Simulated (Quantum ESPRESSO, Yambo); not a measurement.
Related calculations, starting from NaF (Villiaumite).

The database entry behind the starting cell differs from later determinations by our own check (0.1 to 0.3 % short, probably kX units), so it need not match the best structure at ambient conditions.

```xyz
2
Lattice="0.0000 2.3100 2.3100 2.3100 0.0000 2.3100 2.3100 2.3100 0.0000" Properties=species:S:1:pos:R:3 pbc="T T T"
Na    0.0000    0.0000    0.0000
F     2.3100    2.3100    2.3100
```

The cell and positions come from the Crystallography Open Database and are kept as given unless a step says otherwise.

G0W0 on PBE (4×4×4 mesh, Godby-Needs plasmon pole) with the screening cutoff raised and the other setting held. Program: Yambo 5.3.0.

```csv
run,1000 × cutoff^(−3/2) (eV^(−3/2)),G0W0 gap (eV)
"81 bands, screening to 442.2 eV",0.1075,10.436
"81 bands, screening to 285.7 eV",0.2071,10.436
"81 bands, screening to 142.9 eV",0.5854,10.403
"81 bands, screening to 88.4 eV",1.203,10.361
```

**Question.** Fit the values against 1000 × cutoff^(−3/2) by a straight line and predict the withheld run, 81 bands, screening to 353.7 eV (1000 × cutoff^(−3/2) = 0.1503). How good is the prediction?

Least squares: the means are x = 0.5258 and y = 10.409 eV; Σ(x − x̄)(y − ȳ) = -0.05276 and Σ(x − x̄)² = 0.7389, so the slope is -0.07141.

G0W0: 10.446 −0.0714 x eV, with an r.m.s. residual of 0.003 eV. It predicts 10.436 eV; the run gave 10.436 eV, a miss of +0.000 eV, 0 % of the range of the series. The prediction is good.

With all rows in place the slope between neighbours lies between -0.08588 and +0.005726, so the series is no line and its intercept is not to be trusted.

Bands and cutoff are coupled, so one setting never gives the basis limit.

Limits: not at the basis limit; coarse k mesh.

Measured cost of this study's runs, whether or not they are used above (PBE, NaF, 2 atoms, cutoff 76 Ry), all on 4 MPI ranks of Arm Neoverse V1, shared host:

| program | run | k-mesh | bands | wall time |
| --- | --- | --- | --- | --- |
| Quantum ESPRESSO's pw.x | SCF | 8×8×8 | – | 3.7 s |
| Quantum ESPRESSO's pw.x | states at fixed density | 4×4×4 | 298 | 17 s |

Each time is that of one step. Some steps read the files of earlier runs, which need not all be listed here.

[Paths, hosts, dates, memory and timing lines, banners, echoed tables and standing remarks are left out of the program output.]

[Logs are printed without paths, hosts, clocks, repeated set-up lines and the standing remarks that a program may print on its own settings, such as how far it seeks lower states.]

[Runs of the session that timed out or met a known fault of the program may be left out.]

[Hosts, paths, dates, database ids (printed as entryN), source tags and the programs' standing remarks are cut or masked in the printed files.]

[This study's Quantum ESPRESSO runs used version 7.5.]
